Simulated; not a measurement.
# Charge state 0 of Lu_Zn in ZnO (P6_3mc)

Wanted: the geometry of Lu_Zn at charge 0 in ZnO (P6_3mc), and the states that it brings. We take a cell of 72 host atoms with 1 Zn taken out and 1 Lu put in.

Method: plane-wave PAW DFT, r2SCAN; relaxation and single points of a defect supercell.

### 1. Starting point

The cell holds 72 atoms: 35 Zn, 36 O and 1 Lu. Its edges and angles: a = 9.705 Å, b = 9.705 Å, c = 10.424 Å, α = 90.0°, β = 90.0°, γ = 120.0°. It derives from ZnO (space group P6_3mc). Nearest the centre at fractional (0.444, 0.556, 0.500): Lu38 at 0.00 Å, O11 at 1.97 Å, O43 at 1.97 Å, O35 at 1.97 Å, O40 at 1.98 Å, Zn9 at 3.21 Å, Zn41 at 3.21 Å, Zn13 at 3.21 Å.

The host's dielectric constants go in as inputs: (5.30, 5.30, 5.34) for the electrons alone, (10.07, 10.07, 10.93) with the ions, from a response run on this crystal (DFPT, PBEsol) at that run's own cell.

The cell's shortest repeat is 9.7 Å.

Spin is on, and the cell's moment is fixed at 1 μB.

### 2. Relaxation, r2SCAN

Each atom starts 0.05 Å or so off its site in a random direction: a symmetric start keeps its symmetry, and would miss off-centre moves and Jahn–Teller distortions. Forces are taken at one point at (¼, ¼, ¼). The electron count is odd, so at least one spin is unpaired; this run locks the moment at 1 μB.

Contents of q0_M1.relax/input.yaml:

```yaml
crystal:
  lattice:
    - [9.70468648, 0.0, 0.0]
    - [-4.85234324, 8.40450503, 0.0]
    - [0.0, 0.0, 10.424417]
  atoms:
    - { symbol: Zn, position: [0.22222222, 0.11111111, 0.25020876] }
    - { symbol: Zn, position: [0.11111111, 0.22222222, 0.00020876] }
    - { symbol: O, position: [0.22222222, 0.11111111, 0.43994624] }
    - { symbol: O, position: [0.11111111, 0.22222222, 0.18994624] }
    - { symbol: Zn, position: [0.22222222, 0.11111111, 0.75020876] }
    - { symbol: Zn, position: [0.11111111, 0.22222222, 0.50020876] }
    - { symbol: O, position: [0.22222222, 0.11111111, 0.93994624] }
    - { symbol: O, position: [0.11111111, 0.22222222, 0.68994624] }
    - { symbol: Zn, position: [0.22222222, 0.44444444, 0.25020876] }
    - { symbol: Zn, position: [0.11111111, 0.55555556, 0.00020876] }
    - { symbol: O, position: [0.22222222, 0.44444444, 0.43994624] }
    - { symbol: O, position: [0.11111111, 0.55555556, 0.18994624] }
    - { symbol: Zn, position: [0.22222222, 0.44444444, 0.75020876] }
    - { symbol: Zn, position: [0.11111111, 0.55555556, 0.50020876] }
    - { symbol: O, position: [0.22222222, 0.44444444, 0.93994624] }
    - { symbol: O, position: [0.11111111, 0.55555556, 0.68994624] }
    - { symbol: Zn, position: [0.22222222, 0.77777778, 0.25020876] }
    - { symbol: Zn, position: [0.11111111, 0.88888889, 0.00020876] }
    - { symbol: O, position: [0.22222222, 0.77777778, 0.43994624] }
    - { symbol: O, position: [0.11111111, 0.88888889, 0.18994624] }
    - { symbol: Zn, position: [0.22222222, 0.77777778, 0.75020876] }
    - { symbol: Zn, position: [0.11111111, 0.88888889, 0.50020876] }
    - { symbol: O, position: [0.22222222, 0.77777778, 0.93994624] }
    - { symbol: O, position: [0.11111111, 0.88888889, 0.68994624] }
    - { symbol: Zn, position: [0.55555556, 0.11111111, 0.25020876] }
    - { symbol: Zn, position: [0.44444444, 0.22222222, 0.00020876] }
    - { symbol: O, position: [0.55555556, 0.11111111, 0.43994624] }
    - { symbol: O, position: [0.44444444, 0.22222222, 0.18994624] }
    - { symbol: Zn, position: [0.55555556, 0.11111111, 0.75020876] }
    - { symbol: Zn, position: [0.44444444, 0.22222222, 0.50020876] }
    - { symbol: O, position: [0.55555556, 0.11111111, 0.93994624] }
    - { symbol: O, position: [0.44444444, 0.22222222, 0.68994624] }
    - { symbol: Zn, position: [0.55555556, 0.44444444, 0.25020876] }
    - { symbol: Zn, position: [0.44444444, 0.55555556, 0.00020876] }
    - { symbol: O, position: [0.55555556, 0.44444444, 0.43994624] }
    - { symbol: O, position: [0.44444444, 0.55555556, 0.18994624] }
    - { symbol: Zn, position: [0.55555556, 0.44444444, 0.75020876] }
    - { symbol: Lu, position: [0.44444444, 0.55555556, 0.50020876] }
    - { symbol: O, position: [0.55555556, 0.44444444, 0.93994624] }
    - { symbol: O, position: [0.44444444, 0.55555556, 0.68994624] }
    - { symbol: Zn, position: [0.55555556, 0.77777778, 0.25020876] }
    - { symbol: Zn, position: [0.44444444, 0.88888889, 0.00020876] }
    - { symbol: O, position: [0.55555556, 0.77777778, 0.43994624] }
    - { symbol: O, position: [0.44444444, 0.88888889, 0.18994624] }
    - { symbol: Zn, position: [0.55555556, 0.77777778, 0.75020876] }
    - { symbol: Zn, position: [0.44444444, 0.88888889, 0.50020876] }
    - { symbol: O, position: [0.55555556, 0.77777778, 0.93994624] }
    - { symbol: O, position: [0.44444444, 0.88888889, 0.68994624] }
    - { symbol: Zn, position: [0.88888889, 0.11111111, 0.25020876] }
    - { symbol: Zn, position: [0.77777778, 0.22222222, 0.00020876] }
    - { symbol: O, position: [0.88888889, 0.11111111, 0.43994624] }
    - { symbol: O, position: [0.77777778, 0.22222222, 0.18994624] }
    - { symbol: Zn, position: [0.88888889, 0.11111111, 0.75020876] }
    - { symbol: Zn, position: [0.77777778, 0.22222222, 0.50020876] }
    - { symbol: O, position: [0.88888889, 0.11111111, 0.93994624] }
    - { symbol: O, position: [0.77777778, 0.22222222, 0.68994624] }
    - { symbol: Zn, position: [0.88888889, 0.44444444, 0.25020876] }
    - { symbol: Zn, position: [0.77777778, 0.55555556, 0.00020876] }
    - { symbol: O, position: [0.88888889, 0.44444444, 0.43994624] }
    - { symbol: O, position: [0.77777778, 0.55555556, 0.18994624] }
    - { symbol: Zn, position: [0.88888889, 0.44444444, 0.75020876] }
    - { symbol: Zn, position: [0.77777778, 0.55555556, 0.50020876] }
    - { symbol: O, position: [0.88888889, 0.44444444, 0.93994624] }
    - { symbol: O, position: [0.77777778, 0.55555556, 0.68994624] }
    - { symbol: Zn, position: [0.88888889, 0.77777778, 0.25020876] }
    - { symbol: Zn, position: [0.77777778, 0.88888889, 0.00020876] }
    - { symbol: O, position: [0.88888889, 0.77777778, 0.43994624] }
    - { symbol: O, position: [0.77777778, 0.88888889, 0.18994624] }
    - { symbol: Zn, position: [0.88888889, 0.77777778, 0.75020876] }
    - { symbol: Zn, position: [0.77777778, 0.88888889, 0.50020876] }
    - { symbol: O, position: [0.88888889, 0.77777778, 0.93994624] }
    - { symbol: O, position: [0.77777778, 0.88888889, 0.68994624] }
  host:
    repeats: [3, 3, 2]
    atoms:
      - { symbol: Zn, position: [0.66666667, 0.33333333, 0.50041752] }
      - { symbol: Zn, position: [0.33333333, 0.66666667, 0.00041752] }
      - { symbol: O, position: [0.66666667, 0.33333333, 0.87989248] }
      - { symbol: O, position: [0.33333333, 0.66666667, 0.37989248] }
basis:
  ecutwfc: 500
  xc_grid: 2
hamiltonian:
  xc: r2scan
  pseudopotentials: { kind: paw, paw: { folder: soft_1 } }
kpoints:
  mp_grid: { grid: [1, 1, 1], shift: [0.25, 0.25, 0.25] }
magnetization:
  spin_polarized: true
  initial_magnetization: 1
  spin_locking: { lock_magnetization: hard }
scf:
  occupations: { method: fixed }
  max_iter: 100
output:
  forces: true
  charged_corrections:
    epsilon: [5.3, 5.3, 5.34]
    static_epsilon: [10.07, 10.07, 10.93]
    defect_position: [0.444444, 0.555556, 0.500209]
relax:
  f_tol: 0.02
  max_steps: 80
  random_displacement: { amplitude: 0.05, seed: 1383 }
checkpoint:
  write: "../q0_M1.relax.run"
  compress: false
  write_wavefunctions: true
  write_every: 100000
```

Command:

```bash
$ dft run input.yaml --threads 4 --pin off --max-ram 15073MiB --backend cpu --events-out ev --progress --plain --runs-dir out
```

Numbers of over 12 decimals in the logs are rounded to 6 here.

Output:

```text
[... repeated set-up lines and file paths are left out, and long positions are rounded to six places ...]
Warning: This run holds its total moment fixed (magnetization.spin_locking.lock_magnetization: hard) and mixes its density by anderson or broyden (scf.mixing.algorithm, typed or taken by auto). [...]
Engine: dft, aarch64-unknown-linux-gnu
Pseudopotentials: kind: paw
Pseudopotential: Zn, paw, valence charge 12, recommended cutoff 500 eV (meta_gga), soft_1/Zn.paw
Pseudopotential: O, paw, valence charge 6, recommended cutoff 500 eV (meta_gga), soft_1/O.paw
Pseudopotential: Lu, paw, valence charge 25, recommended cutoff 500 eV (meta_gga), soft_1/Lu.paw
Functional definition: r2SCAN
  parameter k0 = 0.174
  parameter k1 = 0.065
  parameter a1 = 4.9479
  exchange = r2scan_x(k0 = k0, k1 = k1, a1 = a1)
  correlation = r2scan_c
Crystal: 72 atoms, lattice volume = 850.248 Å³
Basis set: ecut = 500 eV, 21561 PW (Γ), exchange–correlation on 144×144×160 points (8 copies of the dense FFT grid, shifted against one another)
Bands: 403, of which v1, the nominal top of the filled ones, is band 331 counted from 1 (330 counted from 0)
Symmetry: 1 space group operations
k-points: 1
Non-local potential: Zn, projectors of the file, l = 0: 2, l = 1: 2, l = 2: 3, l = 3: 1
Non-local potential: O, projectors of the file, l = 0: 2, l = 1: 2, l = 2: 1
Non-local potential: Lu, projectors of the file, l = 0: 3, l = 1: 2, l = 2: 2, l = 3: 3
PAW form: soft (Blöchl's): semilocal exchange-correlation on the pseudo side does not see the compensation charge
PAW frozen core: Zn, regenerated for the run's functional (the file was generated under x = pbe(κ = 0.804, μ = 0.219515), c = pbe(β = 0.066725))
PAW frozen core: O, regenerated for the run's functional (the file was generated under x = pbe(κ = 0.804, μ = 0.219515), c = pbe(β = 0.066725))
PAW frozen core: Lu, regenerated for the run's functional (the file was generated under x = pbe(κ = 0.804, μ = 0.219515), c = pbe(β = 0.066725))
PAW one-centre angular grid: Zn, 590 points (default); XC on 160 Gauss nodes
PAW one-centre angular grid: O, 302 points (default); XC on 160 Gauss nodes
PAW one-centre angular grid: Lu, 974 points (default); XC on 160 Gauss nodes
Initial density: superposition of atomic densities (chi_scale 0.1, normalization cell, long waves kept (reshape's long-wave potential 0.32 eV rms))
Starting moments: Σ|m| = 1 μB on 72 of 72 sites
Initial wavefunctions: pseudopotential atomic-orbital guess
Functional: x = r2scan, c = r2scan; τ floored in thin density (d = 2e-4 eV/Å³)
SCF iter   1: F=—  HF=-151660.483705 eV  |F-HF|=—  |Δ(HF+E_count)|=         —  Δρ=6.27e-2 (↑6.07e-2 ↓6.27e-2)  dr2=8.70e1  dr2_τ=5.95e-1  dr2_m=2.94e-2  M=1.000 μB ∫|m|=1.003 μB  β_m=1.20  ethr=3.10e-3  ⟨swp⟩=5.0  Hψ=2812  notcnv=0  defer=128
preconditioner: auto → Resta (q_TF=auto, 2.616 Å⁻¹)  ε∞=6.0  [insulator: Δε(μ)=0.046 eV  Ē_g=14.564 eV  n_scr=242 (ndim 8)  ℏωp=32.5 eV  f_vac=0.000  ε∞_Penn≈6.0]
spin=Collinear: Resta preconditioning applied to the charge; magnetization (m = ρ↑ − ρ↓) channel mixes plain (no charge-response kernel on spin).
SCF iter   2: F=—  HF=-151642.895428 eV  |F-HF|=—  |Δ(HF+E_count)|=    1.76e1  Δρ=3.29e-2 (↑3.29e-2 ↓3.29e-2)  dr2=2.87e1  dr2_τ=1.03e-1  dr2_m=1.41e-2  M=1.000 μB ∫|m|=1.045 μB  β_m=1.20  ethr=3.10e-3  ⟨swp⟩=3.0  Hψ=1563  notcnv=0  defer=139  κ⁻¹=1.0e0(r=1)
SCF iter   3: F=—  HF=-151638.442682 eV  |F-HF|=—  |Δ(HF+E_count)|=    4.45e0  Δρ=9.86e-3 (↑9.86e-3 ↓9.39e-3)  dr2=4.26e0  dr2_τ=2.78e-2  dr2_m=2.33e-2  M=1.000 μB ∫|m|=1.080 μB  β_m=1.20  ethr=3.10e-3  ⟨swp⟩=3.5  Hψ=1562  notcnv=0  defer=140  κ⁻¹=3.1e-2(r=2)
SCF iter   4: F=—  HF=-151637.527849 eV  |F-HF|=—  |Δ(HF+E_count)|=   9.15e-1  Δρ=5.58e-3 (↑5.23e-3 ↓5.58e-3)  dr2=1.04e0  dr2_τ=8.30e-3  dr2_m=4.62e-3  M=1.000 μB ∫|m|=1.051 μB  β_m=1.20  ethr=6.45e-4  ⟨swp⟩=2.5  Hψ=1450  notcnv=0  defer=141  κ⁻¹=1.9e-2(r=3)
SCF iter   5: F=—  HF=-151637.829313 eV  |F-HF|=—  |Δ(HF+E_count)|=   3.01e-1  Δρ=4.26e-3 (↑4.23e-3 ↓4.26e-3)  dr2=2.84e-1  dr2_τ=3.96e-3  dr2_m=9.66e-4  M=1.000 μB ∫|m|=1.046 μB  β_m=1.20  ethr=1.58e-4  ⟨swp⟩=3.0  Hψ=1447  notcnv=0  defer=141  κ⁻¹=1.8e-3(r=4)
SCF iter   6: F=—  HF=-151637.940532 eV  |F-HF|=—  |Δ(HF+E_count)|=   1.11e-1  Δρ=2.51e-3 (↑2.51e-3 ↓2.50e-3)  dr2=1.15e-1  dr2_τ=1.39e-3  dr2_m=4.26e-4  M=1.000 μB ∫|m|=1.047 μB  β_m=1.20  ethr=4.30e-5  ⟨swp⟩=3.0  Hψ=1445  notcnv=0  defer=141  κ⁻¹=8.1e-4(r=5)
SCF iter   7: F=—  HF=-151637.947619 eV  |F-HF|=—  |Δ(HF+E_count)|=   7.09e-3  Δρ=8.24e-4 (↑7.42e-4 ↓8.24e-4)  dr2=1.30e-2  dr2_τ=1.28e-4  dr2_m=7.26e-5  M=1.000 μB ∫|m|=1.048 μB  β_m=1.20  ethr=1.74e-5  ⟨swp⟩=3.0  Hψ=1341  notcnv=0  defer=141  κ⁻¹=9.5e-5(r=6)
SCF iter   8: F=—  HF=-151637.944616 eV  |F-HF|=—  |Δ(HF+E_count)|=   3.00e-3  Δρ=4.22e-4 (↑4.22e-4 ↓4.05e-4)  dr2=1.74e-3  dr2_τ=2.79e-5  dr2_m=1.13e-5  M=1.000 μB ∫|m|=1.047 μB  β_m=1.20  ethr=1.96e-6  ⟨swp⟩=3.0  Hψ=2001  notcnv=0  defer=141  κ⁻¹=3.1e-5(r=7)
SCF iter   9: F=—  HF=-151637.952689 eV  |F-HF|=—  |Δ(HF+E_count)|=   8.07e-3  Δρ=2.85e-4 (↑2.78e-4 ↓2.85e-4)  dr2=9.50e-4  dr2_τ=1.55e-5  dr2_m=1.73e-6  M=1.000 μB ∫|m|=1.048 μB  β_m=1.20  ethr=2.63e-7  ⟨swp⟩=2.0  Hψ=1440  notcnv=0  defer=141  κ⁻¹=4.2e-6(r=8)
[...]
relax step   2: F+E_penalty+E_count = -151639.17868582 eV  Δ(F+E_penalty+E_count) = -1.222e0 eV  max|allowed force component| = 7.848e-1 eV/Å  Δτ_max = 0.0921 Å  (8 SCF iters, dr2 threshold 1.00e-4 eV, accepted)
relax step   3: F+E_penalty+E_count = -151639.69263503 eV  Δ(F+E_penalty+E_count) = -5.139e-1 eV  max|allowed force component| = 5.828e-2 eV/Å  Δτ_max = 0.0727 Å  (9 SCF iters, dr2 threshold 3.85e-5 eV, accepted)
relax step   4: F+E_penalty+E_count = -151639.69522292 eV  Δ(F+E_penalty+E_count) = -2.588e-3 eV  max|allowed force component| = 2.345e-2 eV/Å  Δτ_max = 0.0116 Å  (9 SCF iters, accepted)
[...]
relax step   5: F+E_penalty+E_count = -151639.69574990 eV  Δ(F+E_penalty+E_count) = -5.270e-4 eV  max|allowed force component| = 1.822e-2 eV/Å  Δτ_max = 0.0101 Å  (9 SCF iters, accepted)
NSCF: frozen V_eff on 1 k-points
the band table was solved once a step of the walk had ended and its energy, with any forces and stress, was formed, with the checks that follow a solve (3249 applications of the Hamiltonian). They found nothing against the state; [...]
iter 1 solved again at ethr=3.26e-12 eV; its pass at ethr=3.10e-3 eV (dr2=2.15e-8 eV) is discarded
SCF iter   1: F=—  HF=-151639.695750 eV  |F-HF|=—  |Δ(HF+E_count)|=         —  Δρ=1.09e-6 (↑1.09e-6 ↓1.09e-6)  dr2=2.15e-8  dr2_τ=3.03e-10  dr2_m=8.72e-11  M=1.000 μB ∫|m|=1.046 μB  β_m=1.20  ethr=3.26e-12  ⟨swp⟩=2.0  Hψ=2830  notcnv=0
SCF iter   2: F=-151639.695750 eV  HF=-151639.695750 eV  |F-HF|=2.20e-8  |Δ(HF+E_count)|=   1.84e-8  Δρ=8.22e-7 (↑8.22e-7 ↓8.20e-7)  dr2=1.76e-8  dr2_τ=1.46e-10  dr2_m=4.62e-12  M=1.000 μB ∫|m|=1.046 μB  ethr=3.26e-12  ⟨swp⟩=4.0  Hψ=2650  notcnv=0
SCF 6 converged in 2 iterations: F = -151639.695750 eV  dr2 = 1.76e-8
NSCF: frozen V_eff on 1 k-points
the band table was solved once a step of the walk had ended and its energy, with any forces and stress, was formed, with the checks that follow a solve (2358 applications of the Hamiltonian). They found nothing against the state; [...]
SCF converged after 2 iterations
Stability not checked: this state was not tested for a lower state beside it, because the mixer in use, unlike msr1, does not test its closes by its own steps (another_mixer; see scf.mixing.algorithm and scf.lower_state_search)
Magnetization: 1.0000 μB (331.0000 up, 330.0000 down)
Absolute magnetization: 1.0588 μB (∫|ρ↑−ρ↓|, with the PAW one-centre terms)
Spin contamination: 0.0002 ħ² per cell (⟨S²⟩ above its minimum at these occupations)
Per-site moments (μB) at R_I (Å): [(0.00179442, 0.809182), (0.00175209, 0.809867), (0.011356, 0.810052), [... 69 left out ...]
Free energy (F): -151639.695750 eV
Harris-Foulkes:  -151639.695750 eV  (|F-HF|=2.20e-8)
Internal energy: -151639.695750 eV  (E = F + TS)
E sigma→0 (E₀):  -151639.695750 eV
Fermi energy:    9.821294 (↑ 9.821294, ↓ 7.040630) eV
--- Per-component energies (eV) ---
  E_band       = 902.854156
  E_kinetic    = 11631.611264
  E_local      = -85143.934320  (includes V_loc(G=0)·N_el)
  E_nonlocal   = 31652.367866
  E_hartree    = 32446.786832
  E_xc         = -5189.258554
  E_vxc        = -5733.052459  (∫ρ·V_xc dr)
  E_paw        = -80512.912383  (= ΣΔE_a)
  E_vpaw       = -16735.081140  (= ΣTr[D̂ρ^β])
  E_aug_tail   = 0.011631  (compensation charges beyond the density's cutoff)
  E_vtau       = 337.359182  (kinetic-family band-sum trace: ∫τ·v_τ [+ j·A + Jᵃ·Aᵃ] dr)
  E_ewald      = -56517.499719
  E_core_change = -6.868366  (= ΣΔE_core)
  E_smearing   = -0.000000  (= −TS)
  E_closure    = 0.000000  (closes the sum)
  Σ components = -151639.695750   (vs F -151639.695750, Δ=0.00e0)
--- Forces (eV/Å), atoms counted from 1 ---
  atom   1  Zn     0.00021670     0.00165556     0.00013857
  atom   2  Zn     0.00061654    -0.00043137     0.00001506
  [... 6 atoms left out ...]
  atom   9  Zn     0.00241556     0.00098864     0.00737942
  [... 1 atom left out ...]
  atom  11  O      0.00047230    -0.00228162    -0.00297580
  [... 1 atom left out ...]
  atom  13  Zn    -0.00286783    -0.00199847     0.00089232
  [... 19 atoms left out ...]
  atom  33  Zn    -0.00234066    -0.00008776     0.00425988
  [... 1 atom left out ...]
  atom  35  O      0.00113335    -0.00465225    -0.00212277
  [... 2 atoms left out ...]
  atom  38  Lu    -0.00488867     0.00311514    -0.01780818
  [... 1 atom left out ...]
  atom  40  O      0.00212073     0.00410270     0.01087655
  atom  41  Zn    -0.00102601    -0.00250733     0.00548175
  [... 1 atom left out ...]
  atom  43  O      0.00041199     0.00676996     0.00377733
  [... 1 atom left out ...]
  atom  45  Zn    -0.00003426     0.00216013     0.00361769
  [... 27 atoms left out ...]
  max |Σ_I F_I| component: 2.12e-2 eV/Å
--- Band table (eV) ---
  k-point 0 ↑: bands = ["-48.2917", "-18.7138", "-18.7130", "-18.6725", [... 395 left out ...] "17.7625", "17.8487", "17.9206", "18.0912"]
  k-point 0 ↓: bands = ["-48.2905", "-18.7115", "-18.7105", "-18.6702", [... 395 left out ...] "17.7972", "17.8803", "17.9525", "18.1231"]
--- Relaxed structure (5 steps of the walk, 5 accepted, 0 SCFs on fresh bases) ---
  F+E_penalty+E_count = -151639.69574990 eV   max|allowed force component| = 1.822e-2 eV/Å
  atoms:
    - { symbol: Zn, position: [0.222038, 0.110644, 0.250247] }
    - { symbol: Zn, position: [0.110116, 0.220119, -0.000219] }
    [... 6 atoms left out ...]
    - { symbol: Zn, position: [0.214790, 0.441074, 0.243600] }
    [... 1 atom left out ...]
    - { symbol: O, position: [0.208583, 0.438026, 0.436359] }
    [... 1 atom left out ...]
    - { symbol: Zn, position: [0.218187, 0.442749, 0.757863] }
    [... 19 atoms left out ...]
    - { symbol: Zn, position: [0.559646, 0.441010, 0.243641] }
    [... 1 atom left out ...]
    - { symbol: O, position: [0.562843, 0.438024, 0.436607] }
    [... 2 atoms left out ...]
    - { symbol: Lu, position: [0.444407, 0.555484, 0.496075] }
    [... 1 atom left out ...]
    - { symbol: O, position: [0.444500, 0.555811, 0.697083] }
    - { symbol: Zn, position: [0.559497, 0.785572, 0.243574] }
    [... 1 atom left out ...]
    - { symbol: O, position: [0.562301, 0.791377, 0.436362] }
    [... 1 atom left out ...]
    - { symbol: Zn, position: [0.557757, 0.782258, 0.757768] }
    [... 27 atoms left out ...]
```

Run time: 7.2 min. Hardware: 4 threads of Arm Neoverse V2, shared host; peak memory 5.2 GiB.

The steps of the relaxation:

```tsv
step	energy less that of the first step (eV)	largest force component (eV/Å)
1	0.0000	2.9933
2	-1.2219	0.7848
3	-1.7358	0.0583
4	-1.7384	0.0235
5	-1.7389	0.0182
```

The atoms that moved most (Å, from the sites as typed, ahead of the random displacement, the mean shift of all atoms taken out):

```tsv
atom	dx	dy	dz	length
O35	0.102	-0.057	-0.038	0.123
O11	-0.101	-0.057	-0.041	0.123
O43	0.000	0.111	-0.041	0.118
O36	0.000	-0.001	0.118	0.118
Zn33	0.057	-0.032	-0.072	0.097
Zn9	-0.055	-0.032	-0.072	0.096
Zn41	0.001	0.062	-0.073	0.096
Zn37	0.031	-0.018	0.077	0.085
```

The largest force component ends at 0.0182 eV/Å, within the tolerance of 0.02 eV/Å. The energy fell by 1.74 eV, counted from the randomly displaced start.

Neighbours of Lu38 at the end:

```tsv
atom	distance (Å)
O35	2.077
O11	2.077
O43	2.078
O40	2.095
O36	3.070
Zn9	3.264
Zn33	3.264
Zn41	3.266
Zn30	3.294
Zn14	3.296
Zn6	3.296
Zn62	3.297
Zn46	3.298
Zn70	3.301
Zn13	3.326
```

(Part 1 of 2 ends here.)

[Logs are printed without paths, hosts, clocks, repeated set-up lines and the standing remarks that a program may print on its own settings, such as how far it seeks lower states.]

[Hosts, paths, dates, database ids (printed as entryN), source tags and the programs' standing remarks are cut or masked in the printed files.]

[A defect's name tells the site on which it was built; relaxed atoms can leave that site.]

[For some hosts the program warned that the k-mesh of the response run may be too coarse for force constants and the static dielectric constant; such warnings are not shown here.]
